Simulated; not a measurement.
## How fast states decay through Be3N2

How good a tunnel barrier is Be3N2, and along which direction does it leak most?

Method: PBE DFT, plane waves, PAW files, in the first sound run; inputs show where later runs differ.

## 1. Starting point

The structure is trigonal, space group R3m (No. 160). Conventional cell: a = 2.840 Å, b = 2.840 Å, c = 14.599 Å, α = 90.00°, β = 90.00°, γ = 120.00°. Be has 3 N at 1.65 Å nearest. Be has 4 N at 1.66 to 1.84 Å nearest. Nearest to Be lie 4 N at 1.68 to 1.78 Å. Nearest to N lie 5 Be at 1.65 to 1.68 Å. Nearest to N lie 6 Be at 1.78 to 1.84 Å. Farther neighbours and most contacts between anions are not listed.

Coordinates:

```
Be N
1.0
     1.41981    0.81972    4.86622
    -1.41981    0.81972    4.86622
     0.00000   -1.63945    4.86622
Be N
3 2
Direct
  0.14100 0.14100 0.14100
  0.68231 0.68231 0.68231
  0.91119 0.91119 0.91119
  0.79584 0.79584 0.79584
  0.29157 0.29157 0.29157
```

## 2. The bulk crystal and its band edges

The energy window and the wavevectors of the next steps follow from the band edges, so these are searched first, off the mesh as well.

File input.yaml:

```yaml
crystal:
  lattice:
    - [1.4198050555, 0.819724831, 4.8662156628]
    - [-1.4198050555, 0.819724831, 4.8662156628]
    - [0.0, -1.639449662, 4.8662156628]
  atoms:
    - { symbol: Be, position: [0.14099892, 0.14099892, 0.14099892] }
    - { symbol: Be, position: [0.68230544, 0.68230544, 0.68230544] }
    - { symbol: Be, position: [0.91119323, 0.91119323, 0.91119323] }
    - { symbol: "N", position: [0.79583732, 0.79583732, 0.79583732] }
    - { symbol: "N", position: [0.29156509, 0.29156509, 0.29156509] }
kpoints:
  mp_grid: { grid: [9, 9, 9] }
  band_path: { path: [VBM, CBM], npoints: 30 }
scf:
  occupations: { method: fixed }
hamiltonian:
  xc: pbe
output:
  eigenvalues: true
```

Command:

```bash
$ dft run input.yaml --threads 2 --pin off --max-ram 4096MiB --backend cpu --events-out ev --progress --plain --runs-dir out
```

Numbers of over 12 decimals in the logs are rounded to 6 here.

The log of the run:

```text
basis.fft_grid_basis auto: the FFT boxes are laid along the combinations [[1, 0, -1], [0, 1, -1], [0, 0, 1]] of the cell's own vectors, 2.840, 2.840 and 5.135 Å long. The dense box has 20×20×36 points. Along the cell's own vectors, as sized, it would have 36×36×36, 3.24 times as many. Of the 6 symmetry operations that the crystal satisfies within crystal.symmetry.tolerance (time reversal apart; of a slab, those that  [...]
Engine: dft, aarch64-unknown-linux-gnu
Pseudopotentials: kind: paw
Pseudopotential: Be, paw, valence charge 2, recommended cutoff 420 eV (normal), Be.paw
Pseudopotential: N, paw, valence charge 5, recommended cutoff 420 eV (normal), N.paw
Functional definition: PBE
  parameter kappa = 0.804
  parameter beta = 0.066725
  exchange = pbe_x(kappa = kappa, mu = beta*pi^2/3)
  correlation = pbe_c(beta = beta)
Crystal: 5 atoms, lattice volume = 33.981 Å³
Basis set: ecut = 420 eV, 671 PW (Γ), FFT grids on a1−a3, a2−a3, a3
Bands: 13, of which v1, the nominal top of the filled ones, is band 8 counted from 1 (7 counted from 0)
Symmetry: 6 space group operations
Space group: R3m (ITA 160), of the structure as read, at distance tolerance 3.2e-5 Å
k-points: 85 of 729 (time reversal used)
Non-local potential: Be, projectors of the file, l = 0: 2, l = 1: 2, l = 2: 1
Non-local potential: N, projectors of the file, l = 0: 2, l = 1: 2, l = 2: 1
PAW form: soft (Blöchl's): semilocal exchange-correlation on the pseudo side does not see the compensation charge
PAW one-centre angular grid: Be, 110 points (default); XC on 64 Gauss nodes
PAW one-centre angular grid: N, 110 points (default); XC on 64 Gauss nodes
Initial density: superposition of atomic densities (neutral atoms: chi_scale 0, normalization atom), corrected by the library's trained network
Initial wavefunctions: pseudopotential atomic-orbital guess
Functional: x = pbe(κ = 0.804, μ = 0.219515), c = pbe(β = 0.066725)
SCF iter   1: F=—  HF=-1051.332876 eV  |F-HF|=—  |Δ(HF+E_count)|=         —  Δρ=2.14e-3  dr2=1.65e-3  ethr=1.77e-3  ⟨swp⟩=5.1  Hψ=6054  notcnv=0  defer=245
preconditioner: auto → none  [insulator: Δε(μ)=2.956 eV  Ē_g=14.987 eV  n_scr=2 (ndim 8)  ℏωp=25.5 eV  f_vac=0.000  ε∞_Penn≈3.9]
SCF iter   2: F=—  HF=-1051.333099 eV  |F-HF|=—  |Δ(HF+E_count)|=   2.23e-4  Δρ=1.15e-3  dr2=2.84e-4  ethr=1.03e-5  ⟨swp⟩=2.3  Hψ=2555  notcnv=0  defer=255
SCF iter   3: F=—  HF=-1051.333041 eV  |F-HF|=—  |Δ(HF+E_count)|=   5.78e-5  Δρ=5.25e-4  dr2=6.95e-5  ethr=1.78e-6  ⟨swp⟩=2.0  Hψ=1748  notcnv=0  defer=255
SCF iter   4: F=—  HF=-1051.333020 eV  |F-HF|=—  |Δ(HF+E_count)|=   2.05e-5  Δρ=1.51e-4  dr2=4.74e-6  ethr=4.34e-7  ⟨swp⟩=2.4  Hψ=1561  notcnv=0  defer=93
SCF iter   5: F=—  HF=-1051.333020 eV  |F-HF|=—  |Δ(HF+E_count)|=   4.06e-7  Δρ=6.76e-5  dr2=1.08e-6  ethr=2.96e-8  ⟨swp⟩=2.0  Hψ=1569  notcnv=0  defer=95
SCF iter   6: F=-1051.333020 eV  HF=-1051.333020 eV  |F-HF|=8.40e-9  |Δ(HF+E_count)|=   6.44e-8  Δρ=1.08e-5  dr2=2.29e-8  ethr=6.25e-10  ⟨swp⟩=5.5  Hψ=4812  notcnv=0
SCF 1 converged in 6 iterations: F = -1051.333020 eV  dr2 = 2.29e-8
  greatest PAW one-centre occupation: 0.787 electrons in one spin orbital (limit 2), on the N atom at site 3 (counted from 0), in its partial waves of l = 0
NSCF: frozen V_eff on 32 k-points
NSCF: frozen V_eff on 32 k-points
[...]
SCF converged after 6 iterations
Free energy (F): -1051.333020 eV
Harris-Foulkes:  -1051.333020 eV  (|F-HF|=8.40e-9)
Internal energy: -1051.333020 eV  (E = F + TS)
E sigma→0 (E₀):  -1051.333020 eV
Fermi energy:    7.984481 eV
--- Per-component energies (eV) ---
  E_band       = 28.757286
  E_kinetic    = 332.842052
  E_local      = -408.039855  (includes V_loc(G=0)·N_el)
  E_nonlocal   = 104.658427
  E_hartree    = 130.752304
  E_xc         = -182.266403
  E_vxc        = -218.867151  (∫ρ·V_xc dr)
  E_paw        = -434.076874  (= ΣΔE_a)
  E_vpaw       = -43.342847  (= ΣTr[D̂ρ^β])
  E_aug_tail   = 0.000197  (compensation charges beyond the density's cutoff)
  E_ewald      = -595.202868
  E_smearing   = -0.000000  (= −TS)
  E_closure    = -0.000000  (closes the sum)
  Σ components = -1051.333020   (vs F -1051.333020, Δ=0.00e0)
--- Band table (eV; the first three rows and the last of 85) ---
  k-point 0: bands = [... 4 lower, 6.7972, 7.5354, 7.9845, 7.9845, 13.9949, 15.8024, 16.3313, 16.3313, ... 1 higher]
  k-point 1: bands = [... 4 lower, 6.5266, 7.1657, 7.4622, 7.6697, 14.4715, 15.8634, 16.5288, 16.9000, ... 1 higher]
  k-point 2: bands = [... 4 lower, 5.5653, 5.9314, 6.9847, 7.0810, 14.8688, 15.4258, 17.4857, 18.1426, ... 1 higher]
  k-point 84: bands = [... 4 lower, 6.1092, 6.5832, 7.3133, 7.5510, 15.0718, 16.4618, 17.2702, 17.6779, ... 1 higher]
```

The job ended after 8 s (2 threads of Arm Neoverse N1, shared host; peak memory 0.3 GiB).

Numbers from this step:

- free energy: -1051.3330 eV
- Fermi energy: 7.984 eV
- gap on the k-mesh: 2.969 eV
- gap on path: 2.782 eV, by band count; negative where bands overlap
- direct gap on path: 3.835 eV
- edge places on path: 0, 1.348 1/A along the path

Electronic bands along the path, in eV, zero at the Fermi level (highest filled level under fixed occupations); v1 is the highest filled band, c1 the lowest empty one:

```tsv
point	v4	v3	v2	v1	c1	c2
VBM	-1.19	-0.45	0.00	0.00	6.01	7.82
halfway	-3.13	-2.50	-0.77	-0.75	6.00	7.73
CBM	-3.48	-3.48	-1.33	-1.05	2.78	7.71
```

The electronic bands as a text plot (rows in eV, shown from -7.6 to 7.5 only; labels by their first letter):

```
    7.2 |                    +
    6.6 |        +++++++++++++++++
    6.0 |++++++++                 ++++++
    5.3 |                               ++++
    4.7 |                                   +++++
    4.1 |                                        ++++
    3.4 |                                            +++++
    2.8 |                                                 +++++++
    2.2 |
    1.5 |
    0.9 |
    0.3 |*******
   -0.4 |***************************
   -1.0 |******* ******         *********************************
   -1.6 |     ***************                               *****
   -2.3 |            ******  *********
   -2.9 |                  ***  *******************
   -3.5 |                     ****    *******      **************
   -4.2 |                         ****       **********
   -4.8 |                             ****
   -5.4 |                                 ***********************
   -6.1 |                           *************
   -6.7 |                  *********             ******
   -7.3 |******************                            **********
         V                                                      C
```

The searched edges give 2.78 eV, under the 2.97 eV of the mesh, which misses an edge.

## 3. Complex bands, plane (001), k-mesh 9×9×9

This step: PBE DFT, plane waves, PAW files; complex bands by layer matching along the plane's normal.

The same crystal is laid in a cell whose first two vectors span the (001) plane (indices of the standard conventional cell, whose axes can be ordered otherwise than in the bulk input). At fixed energy and wavevector in the plane the solver finds all kz, real and complex. A few wavevectors are listed, (0, 0), (0, -0.5) and (0.5, 0) in units of the plane's reciprocal vectors; the slowest state needn't be among them.

File input.yaml:

```yaml
crystal:
  lattice:
    - [2.839610111, 0.0, 0.0]
    - [1.4198050555, 2.459174493, 0.0]
    - [1.4198050555, 0.819724831, 4.8662156628]
  atoms:
    - { symbol: Be, position: [0.14099892, 0.14099892, 0.57700324] }
    - { symbol: Be, position: [0.68230544, 0.68230544, 0.95308368] }
    - { symbol: Be, position: [0.91119323, 0.91119323, 0.26642031] }
    - { symbol: "N", position: [0.79583732, 0.79583732, 0.61248804] }
    - { symbol: "N", position: [0.29156509, 0.29156509, 0.12530473] }
kpoints:
  mp_grid: { grid: [9, 9, 9] }
scf:
  occupations: { method: fixed }
hamiltonian:
  xc: pbe
output:
  eigenvalues: true
  transmission:
    leads: [[0, 0]]
    kpoints: [[0.0, 0.0], [0.0, -0.5], [0.5, 0.0]]
    e_range: [-1.0, 3.78]
    de: 0.12
```

The log of the run:

```text
[...]
Crystal: 5 atoms, lattice volume = 33.981 Å³
Basis set: ecut = 420 eV, 671 PW (Γ)
Bands: 13, of which v1, the nominal top of the filled ones, is band 8 counted from 1 (7 counted from 0)
Symmetry: 6 space group operations
[...]
k-points: 85 of 729 (time reversal used)
[...]
SCF iter   1: F=—  HF=-1051.332872 eV  |F-HF|=—  |Δ(HF+E_count)|=         —  Δρ=2.14e-3  dr2=1.65e-3  ethr=1.77e-3  ⟨swp⟩=5.1  Hψ=6051  notcnv=0  defer=246
[...]
SCF iter   6: F=-1051.333020 eV  HF=-1051.333020 eV  |F-HF|=8.40e-9  |Δ(HF+E_count)|=   6.47e-8  Δρ=1.08e-5  dr2=2.29e-8  ethr=6.25e-10  ⟨swp⟩=5.5  Hψ=4816  notcnv=0
SCF 1 converged in 6 iterations: F = -1051.333020 eV  dr2 = 2.29e-8
[...]
transmission: 8 of 24 steps passed
transmission: 16 of 24 steps passed
transmission: 24 of 24 steps passed
SCF converged after 6 iterations
Free energy (F): -1051.333020 eV
[...]
Internal energy: -1051.333020 eV  (E = F + TS)
E sigma→0 (E₀):  -1051.333020 eV
Fermi energy:    7.984481 eV
[...]
--- Band table (eV; the first three rows and the last of 85) ---
  k-point 0: bands = [... 4 lower, 6.7972, 7.5354, 7.9845, 7.9845, 13.9949, 15.8024, 16.3313, 16.3313, ... 1 higher]
  k-point 1: bands = [... 4 lower, 6.8164, 7.2330, 7.9508, 7.9508, 14.1609, 15.8769, 16.4090, 16.4090, ... 1 higher]
  k-point 2: bands = [... 4 lower, 6.8703, 6.8703, 7.8609, 7.8609, 14.4993, 16.1096, 16.6167, 16.6167, ... 1 higher]
  k-point 84: bands = [... 4 lower, 3.2182, 4.1416, 4.9262, 6.0927, 13.3189, 15.0957, 17.6774, 19.6745, ... 1 higher]
--- Transmission ---
  basis      : 61 plane waves across, 8 finite elements along
  points     : 3, as listed
  energies   : 40 from -1.000000 to 3.680000 eV about the Fermi level, 0.120000 eV apart; the leads are filled to 1.484409 eV, and channels, transmission and decay are at 1.520000 eV
  crystal 0  : Be3N2, at the sites [0, 0], period 4.8662 Å: whole cells are its period
    offset         : up to 0.0000 Å between an atom of the period and one for which it stands
    channels       : 0.000000e0 a spin
    conductance    : none, the energies end too early or step too widely for 300 K: set another output.transmission.e_range or a lower de, or, where they end at an eighth of basis.ecutwfc, a higher one
    slowest decay  : 0.2611 /Å at (0.5000, 0.0000)
```

Run time: 10 s. Hardware: 2 threads; peak memory 0.3 GiB; 14 s of CPU time.

This step gave:

| Property | Result |
| --- | --- |
| level to which the leads are filled | 1.484 eV from the Fermi level |
| decay constant at the filling level, zone centre | 0.3005 Å⁻¹ |
| decay constant at the filling level, slowest listed point | 0.2611 Å⁻¹ |

K parallel (0, 0); values up to 1.5 1/Å, a degenerate pair printed once or twice; energies at which all values exceed this have no row. The Im kz of the slowest decaying states by energy, zero at the highest filled level on the SCF mesh:

```tsv
energy (eV)	decay 1 (Å⁻¹)	decay 2 (Å⁻¹)	decay 3 (Å⁻¹)	decay 4 (Å⁻¹)
-1.00	-	-	-	-
-0.76	0.241	-	-	-
-0.52	0.221	-	-	-
-0.28	0.103	-	-	-
-0.04	0.158	1.49	-	-
0.20	0.195	0.322	1.48	-
0.44	0.223	0.446	1.47	-
0.68	0.246	0.524	1.46	-
0.92	0.265	0.580	1.45	-
1.16	0.281	0.621	1.44	-
1.40	0.295	0.653	1.43	-
1.52	0.301	0.667	1.42	-
1.76	0.311	0.689	1.41	-
2.00	0.319	0.706	1.39	-
2.24	0.326	0.719	1.38	1.48
2.48	0.330	0.728	1.37	1.46
2.72	0.334	0.735	1.35	1.43
2.96	0.335	0.739	1.34	1.41
3.20	0.336	0.741	1.32	1.38
3.44	0.334	0.741	1.31	1.35
3.68	0.331	0.738	1.29	1.32
```

K parallel (0, -0.5); values up to 1.5 1/Å, a degenerate pair printed once or twice; energies at which all values exceed this have no row. Table of Im kz of the slowest decaying states by energy, zero at the highest filled level on the SCF mesh:

```tsv
energy (eV)	decay 1 (Å⁻¹)	decay 2 (Å⁻¹)	decay 3 (Å⁻¹)
-1.00	0.0709	0.287	0.465
-0.88	0.125	0.329	0.469
-0.76	0.159	0.364	0.473
-0.64	0.185	0.393	0.477
-0.52	0.205	0.419	0.480
-0.40	0.223	0.442	0.484
-0.28	0.237	0.462	0.487
-0.16	0.249	0.480	0.490
-0.04	0.259	0.493	0.497
0.08	0.267	0.496	0.512
0.32	0.278	0.501	0.537
0.44	0.282	0.503	0.549
0.56	0.284	0.506	0.559
0.68	0.285	0.508	0.568
0.80	0.285	0.510	0.577
0.92	0.284	0.512	0.585
1.04	0.282	0.514	0.592
1.16	0.278	0.516	0.599
1.28	0.274	0.518	0.605
1.40	0.268	0.519	0.611
1.52	0.261	0.521	0.616
1.64	0.253	0.522	0.620
1.76	0.243	0.523	0.624
1.88	0.233	0.524	0.628
2.00	0.220	0.525	0.631
2.12	0.206	0.526	0.634
2.24	0.189	0.526	0.636
2.36	0.169	0.526	0.638
2.60	0.114	0.526	0.641
2.72	0.0672	0.526	0.642
2.84	0.525	0.643	-
2.96	0.524	0.644	-
3.08	0.523	0.644	-
3.20	0.522	0.644	-
3.32	0.520	0.643	-
3.44	0.518	0.643	-
3.56	0.516	0.642	-
3.68	0.514	0.641	-
```

K parallel (0.5, 0); values up to 1.5 1/Å, a degenerate pair printed once or twice; energies at which all values exceed this have no row. Im kz of the slowest decaying states against energy, zero at the highest filled level on the SCF mesh:

```tsv
energy (eV)	decay 1 (Å⁻¹)	decay 2 (Å⁻¹)	decay 3 (Å⁻¹)
-1.00	0.0709	0.287	0.465
-0.88	0.125	0.329	0.469
-0.76	0.159	0.364	0.473
-0.64	0.185	0.393	0.477
-0.52	0.205	0.419	0.480
-0.40	0.223	0.442	0.484
-0.28	0.237	0.462	0.487
-0.16	0.249	0.480	0.490
-0.04	0.259	0.493	0.497
0.08	0.267	0.496	0.512
0.32	0.278	0.501	0.537
0.44	0.282	0.503	0.549
0.56	0.284	0.506	0.559
0.68	0.285	0.508	0.568
0.80	0.285	0.510	0.577
0.92	0.284	0.512	0.585
1.04	0.282	0.514	0.592
1.16	0.278	0.516	0.599
1.28	0.274	0.518	0.605
1.40	0.268	0.519	0.611
1.52	0.261	0.521	0.616
1.64	0.253	0.522	0.620
1.76	0.243	0.523	0.624
1.88	0.233	0.524	0.628
2.00	0.220	0.525	0.631
2.12	0.206	0.526	0.634
2.24	0.189	0.526	0.636
2.36	0.169	0.526	0.638
2.60	0.114	0.526	0.641
2.72	0.0672	0.526	0.642
2.84	0.525	0.643	-
2.96	0.524	0.644	-
3.08	0.523	0.644	-
3.20	0.522	0.644	-
3.32	0.520	0.643	-
3.44	0.518	0.643	-
3.56	0.516	0.642	-
3.68	0.514	0.641	-
```

At the listed wavevectors the last open channel is at -0.04 eV and the next at +2.84 eV on the grid. At +1.52 eV, the grid energy nearest the filling level (the middle of the gap on the SCF mesh), the slowest state at the listed wavevectors decays with κ = 0.261 Å⁻¹, its amplitude falling by e over 3.8 Å. Through 1 nm of this crystal that state's transmission falls by exp(−2 × 0.261 Å⁻¹ × 10 Å) = 0.0054.

## 4. Decay over the two-dimensional zone, plane (001), k-mesh 9×9×9

The listed points could miss the slowest state, so one energy near mid-gap is solved on a mesh of 16×16.

input.yaml: that of step 3 with these lines changed.

```diff
@@ -19,6 +19,2 @@
   eigenvalues: true
-  transmission:
-    leads: [[0, 0]]
-    kpoints: [[0.0, 0.0], [0.0, -0.5], [0.5, 0.0]]
-    e_range: [-1.0, 3.78]
-    de: 0.12
+  transmission: { leads: [[0, 0]], kmesh: [16, 16], e_range: [1.39, 1.4], de: 0.05 }
```

The log of the run:

```text
[...]
Crystal: 5 atoms, lattice volume = 33.981 Å³
Basis set: ecut = 420 eV, 671 PW (Γ)
Bands: 13, of which v1, the nominal top of the filled ones, is band 8 counted from 1 (7 counted from 0)
Symmetry: 6 space group operations
[...]
k-points: 85 of 729 (time reversal used)
[...]
SCF iter   1: F=—  HF=-1051.332872 eV  |F-HF|=—  |Δ(HF+E_count)|=         —  Δρ=2.14e-3  dr2=1.65e-3  ethr=1.77e-3  ⟨swp⟩=5.1  Hψ=6051  notcnv=0  defer=246
[...]
SCF iter   6: F=-1051.333020 eV  HF=-1051.333020 eV  |F-HF|=8.40e-9  |Δ(HF+E_count)|=   6.47e-8  Δρ=1.08e-5  dr2=2.29e-8  ethr=6.25e-10  ⟨swp⟩=5.5  Hψ=4816  notcnv=0
SCF 1 converged in 6 iterations: F = -1051.333020 eV  dr2 = 2.29e-8
[...]
transmission: 24 of 180 steps passed
transmission: 48 of 180 steps passed
[...]
transmission: 180 of 180 steps passed
SCF converged after 6 iterations
Free energy (F): -1051.333020 eV
[...]
Internal energy: -1051.333020 eV  (E = F + TS)
E sigma→0 (E₀):  -1051.333020 eV
Fermi energy:    7.984481 eV
[...]
--- Band table (eV; the first three rows and the last of 85) ---
  k-point 0: bands = [... 4 lower, 6.7972, 7.5354, 7.9845, 7.9845, 13.9949, 15.8024, 16.3313, 16.3313, ... 1 higher]
  k-point 1: bands = [... 4 lower, 6.8164, 7.2330, 7.9508, 7.9508, 14.1609, 15.8769, 16.4090, 16.4090, ... 1 higher]
  k-point 2: bands = [... 4 lower, 6.8703, 6.8703, 7.8609, 7.8609, 14.4993, 16.1096, 16.6167, 16.6167, ... 1 higher]
  k-point 84: bands = [... 4 lower, 3.2182, 4.1416, 4.9262, 6.0927, 13.3189, 15.0957, 17.6774, 19.6745, ... 1 higher]
--- Transmission ---
  basis      : 61 plane waves across, 6 finite elements along
  points     : 30, standing for a mesh of 16 x 16
  energies   : 1 from 1.390000 to 1.390000 eV about the Fermi level; the leads are filled to 1.484409 eV, and channels, transmission and decay are at 1.390000 eV
  crystal 0  : Be3N2, at the sites [0, 0], period 4.8662 Å: whole cells are its period
[...]
channels       : 0.000000e0 a spin
    conductance    : none, crystal 0 has no channel at the energies, or these end too early or step too widely for 300 K: set another output.transmission.e_range or a lower de, or, where they end at an eighth of basis.ecutwfc, a higher one
    slowest decay  : 0.2685 /Å at (0.5000, 0.0000)
```

Run time: 6.7 s. Hardware: 2 threads; peak memory 0.3 GiB; 13 s of CPU time.

This step gave:

```
least decay constant on the mesh : 0.2685 Å⁻¹
```

Slowest decay constant (1/Å; 0 where a channel is open) over k1 and k2. At 1.3900 eV from the Fermi level.

Ten even steps from '0' (0.269) to '9' (0.497):
```
1257752113566531
3579753346898643
5799755688888865
5777568876667886
5555698654456896
3235886433346885
1136864311346863
0148753111357841
1368643113468631
3588643334688532
5698654456896555
5688766678865777
5568888886557997
3346898643357975
1135665311257752
0135553101355531
```
Columns: k1 (b1) from -0.5 to 0.438; rows upwards: k2 (b2) from -0.5 to 0.438.

The least value on the mesh is 0.269 Å⁻¹ at +1.39 eV. At that energy the listed points give about 0.268 Å⁻¹ by interpolation, so the mesh holds no clearly slower state.

[end of part 1 of 4]

[Logs are printed without paths, hosts, clocks, repeated set-up lines and the standing remarks that a program may print on its own settings, such as how far it seeks lower states.]

[Hosts, paths, dates, database ids (printed as entryN), source tags and the programs' standing remarks are cut or masked in the printed files.]
